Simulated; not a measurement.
# BaCo2As2: parallel and opposed starts

A self-consistent run ends on one state, which hangs on the start. Several orders of BaCo2As2 are therefore started and their energies compared.

Program: an electronic-structure code. Level of theory: PBE; plane-wave spin-polarised DFT, collinear, default PAW files, self-consistent single point. Results are calculated unless marked as measured.

This is a report of a sequence of runs, with most program output left out.

## Step 1: Starting point

It takes space group I4/mmm (No. 139, tetragonal). Conventional cell: a = 4.002 Å, b = 4.002 Å, c = 12.391 Å, α = 90.00°, β = 90.00°, γ = 90.00°. Nearest to Ba lie 8 As at 3.43 Å and 8 Co at 3.69 Å. Nearest to Co lie 4 As at 2.31 Å and 4 Co at 2.83 Å and 4 Ba at 3.69 Å. As has 4 Co at 2.31 Å and 4 Ba at 3.43 Å nearest. Farther neighbours are not listed.

## Step 2: Order 1, typed as ferro ++

The density is converged from the given moments; the state reached depends on that start.

All moments start parallel, the simplest order.

Input file input.yaml:

```yaml
crystal:
  lattice:
    - [-2.0009678431, 2.0009678431, 6.1956056272]
    - [2.0009678431, -2.0009678431, 6.1956056272]
    - [2.0009678431, 2.0009678431, -6.1956056272]
  atoms:
    - { symbol: Ba, position: [0.0, 0.0, 0.0] }
    - { symbol: Co, position: [0.75, 0.25, 0.5], spin: 2.0 }
    - { symbol: Co, position: [0.25, 0.75, 0.5], spin: 2.0 }
    - { symbol: As, position: [0.65708188, 0.65708188, 0.0] }
    - { symbol: As, position: [0.34291812, 0.34291812, 0.0] }
magnetization:
  spin_polarized: true
kpoints:
  mp_grid: { grid: [16, 16, 16] }
hamiltonian:
  xc: pbe
scf:
  occupations: { method: fermi_dirac, width: 0.05 }
checkpoint:
  write: ground.run
  compress: false
  write_wavefunctions: false
  write_every: 100000
```

The run is started by

```
$ dft run input.yaml --threads 4 --pin off --max-ram 8192MiB --backend cpu --events-out ev --progress --plain --runs-dir out
```

The job ended after 87 s (4 threads of Arm Neoverse V1, shared host; peak memory 2.1 GiB; 5.6 min of CPU time).

Site moment by atom:

```csv
atom,site moment (μB)
Ba1,0.013
Co2,0.538
Co3,0.538
As4,0.000
As5,0.000
```

The run ends ferromagnetic, with moments up to 0.538 μB.

## Step 3: Run 2 (antiferro +−)

Now an order with opposed moments, at the same cutoff and smearing.

Edit input.yaml of step 2 so:

```diff
@@ -8,3 +8,3 @@
     - { symbol: Co, position: [0.75, 0.25, 0.5], spin: 2.0 }
-    - { symbol: Co, position: [0.25, 0.75, 0.5], spin: 2.0 }
+    - { symbol: Co, position: [0.25, 0.75, 0.5], spin: -2.0 }
     - { symbol: As, position: [0.65708188, 0.65708188, 0.0] }
```

Elapsed: 3.5 min, on 4 threads; peak memory 2.2 GiB.

Site moment by atom:

```csv
atom,site moment (μB)
Ba1,0.013
Co2,0.538
Co3,0.538
As4,0.000
As5,0.000
```

The run ends ferromagnetic, with moments up to 0.538 μB; some typed moments turned over.

## Step 4: Start 3: antiferro q=(1/2,1/2,1/2) +−+−

Wavevectors q are in fractions of the reciprocal vectors of the first cell as typed.

This order needs a doubled cell of 10 atoms.

input.yaml, the sections that differ from step 3:

```yaml
crystal:
  lattice:
    - [-4.0019356862, 4.0019356862, 12.3912112544]
    - [0.0, 0.0, 12.3912112544]
    - [0.0, 4.0019356862, 0.0]
  atoms:
    - { symbol: Ba, position: [0.0, 0.0, 0.0] }
    - { symbol: Ba, position: [0.5, 0.0, 0.0] }
    - { symbol: Co, position: [0.0, 0.25, 0.5], spin: 2.0 }
    - { symbol: Co, position: [0.5, 0.25, 0.5], spin: -2.0 }
    - { symbol: Co, position: [0.5, 0.75, 0.5], spin: 2.0 }
    - { symbol: Co, position: [0.0, 0.75, 0.5], spin: -2.0 }
    - { symbol: As, position: [0.0, 0.65708188, 0.0] }
    - { symbol: As, position: [0.5, 0.65708188, 0.0] }
    - { symbol: As, position: [0.0, 0.34291812, 0.0] }
    - { symbol: As, position: [0.5, 0.34291812, 0.0] }
kpoints:
  mp_grid: { grid: [8, 16, 16] }
# magnetization, hamiltonian, scf, checkpoint: as in step 3
```

The job ended after 3.3 min (4 threads; peak memory 4.1 GiB).

Site moment by atom:

```csv
atom,site moment (μB)
Ba1,0.000
Ba2,0.000
Co3,0.518
Co4,-0.518
Co5,0.518
Co6,-0.518
As7,0.000
As8,0.000
As9,0.000
As10,0.000
```

The run ends antiferromagnetic, with moments up to 0.518 μB, 0.496 meV an atom above the first run in free energy.

## Step 5: Start 4: antiferro q=(0,0,1/2) +−−+

This order needs a doubled cell of 10 atoms.

This run holds the same structure in another cell (a 13.623 → 6.811 Å, b 12.391 → 6.811 Å, c 4.002 → 13.623 Å, α 90.0 → 145.8°, β 72.9 → 145.8°, γ 24.5 → 49.1°).

input.yaml, the sections that differ from step 4:

```yaml
crystal:
  lattice:
    - [-2.0009678431, 2.0009678431, 6.1956056272]
    - [2.0009678431, -2.0009678431, 6.1956056272]
    - [4.0019356862, 4.0019356862, -12.3912112544]
  atoms:
    - { symbol: Ba, position: [0.0, 0.0, 0.0] }
    - { symbol: Ba, position: [0.0, 0.0, 0.5] }
    - { symbol: Co, position: [0.75, 0.25, 0.25], spin: 2.0 }
    - { symbol: Co, position: [0.75, 0.25, 0.75], spin: -2.0 }
    - { symbol: Co, position: [0.25, 0.75, 0.25], spin: -2.0 }
    - { symbol: Co, position: [0.25, 0.75, 0.75], spin: 2.0 }
    - { symbol: As, position: [0.65708188, 0.65708188, 0.0] }
    - { symbol: As, position: [0.65708188, 0.65708188, 0.5] }
    - { symbol: As, position: [0.34291812, 0.34291812, 0.0] }
    - { symbol: As, position: [0.34291812, 0.34291812, 0.5] }
kpoints:
  mp_grid: { grid: [16, 16, 8] }
# magnetization, hamiltonian, scf, checkpoint: as in step 4
```

Run time: 5.6 min. Hardware: 4 threads; peak memory 7.8 GiB.

The run was cut off at the time limit after its SCF loop had closed; no result of it is taken.

## Step 6: Order 5, typed as antiferro q=(1/2,1/2,1/2) +−−+

The cell is doubled to 10 atoms to hold this order.

input.yaml, the sections that differ from step 5:

```yaml
crystal:
  lattice:
    - [-4.0019356862, 4.0019356862, 12.3912112544]
    - [0.0, 0.0, 12.3912112544]
    - [0.0, 4.0019356862, 0.0]
  atoms:
    - { symbol: Ba, position: [0.0, 0.0, 0.0] }
    - { symbol: Ba, position: [0.5, 0.0, 0.0] }
    - { symbol: Co, position: [0.0, 0.25, 0.5], spin: 2.0 }
    - { symbol: Co, position: [0.5, 0.25, 0.5], spin: -2.0 }
    - { symbol: Co, position: [0.5, 0.75, 0.5], spin: -2.0 }
    - { symbol: Co, position: [0.0, 0.75, 0.5], spin: 2.0 }
    - { symbol: As, position: [0.0, 0.65708188, 0.0] }
    - { symbol: As, position: [0.5, 0.65708188, 0.0] }
    - { symbol: As, position: [0.0, 0.34291812, 0.0] }
    - { symbol: As, position: [0.5, 0.34291812, 0.0] }
kpoints:
  mp_grid: { grid: [8, 16, 16] }
# magnetization, hamiltonian, scf, checkpoint: as in step 5
```

The job ended after 5.6 min (4 threads; peak memory 6 GiB).

The run was cut off at the time limit after its SCF loop had closed; no result of it is taken.

## Step 7: Energies of the orders

Lowest of the starts tried; no proof of the ground state; «order kept» is no where a typed moment turned over or fell under 0.15 μB. Ranking, by row:

```csv
typed order,final state,order kept,energy over the lowest (meV an atom),energy (meV a magnetic atom),largest moment (μB),net moment (μB a cell),atoms
antiferro +-,ferromagnetic,no,0,0,0.538,1.105,5
ferro ++,ferromagnetic,yes,0,0,0.538,1.105,5
"antiferro q=(1/2,1/2,1/2) +-+-",antiferromagnetic,yes,0.496,1.241,0.518,0,10
```

## Step 8: Results

| Item | Value |
| --- | --- |
| lowest state found | ferromagnetic (typed antiferro +−) |
| largest site moment in that state | 0.538 μB |
| net moment a cell in that state | 1.11 μB |
| next state | antiferromagnetic, 1.24 meV a magnetic atom higher |

**Reading.** Of the runs that finished, the ferromagnetic state from the start «antiferro +−» lies lowest, with moments up to 0.538 μB, 1.2 meV a magnetic atom below the next, an antiferromagnetic state. The two lowest states lie so close that the mesh, the functional or spin–orbit coupling could swap them. 1 of 3 starts lost or turned typed moments, so their energies belong to the state reached, not the one typed. The moments on Co change by no more than 4 % between the orders, so they keep their size. Not in the ranking, since the run did not finish: «antiferro q=(0,0,1/2) +−−+» and «antiferro q=(1/2,1/2,1/2) +−−+». These are free energies at a smearing of 0.05 eV; extrapolated to zero width the step to the next state is 1.63 meV a magnetic atom.

**Limits.** Only free energies at a smearing of 0.05 eV are compared; with states at the Fermi level the differences shift at zero width. Only 2 distinct collinear end states were compared; further patterns, canted and longer-period orders are not in the ranking. The cell is a computed entry of a database, at its computed volume; whether it is the phase that this substance takes at low temperature was not checked, so the results belong to this structure alone.

[Logs and program files are shortened in this print: banners, set-up blocks, solver, clock and traceback lines can be left out without a mark of their own.]

[Logs are printed without paths, hosts, clocks, repeated set-up lines and the standing remarks that a program may print on its own settings, such as how far it seeks lower states.]

[Hosts, paths, dates, database ids (printed as entryN), source tags and the programs' standing remarks are cut or masked in the printed files.]

[Where a cell is said to come from a database of computed structures, the database is the Materials Project.]
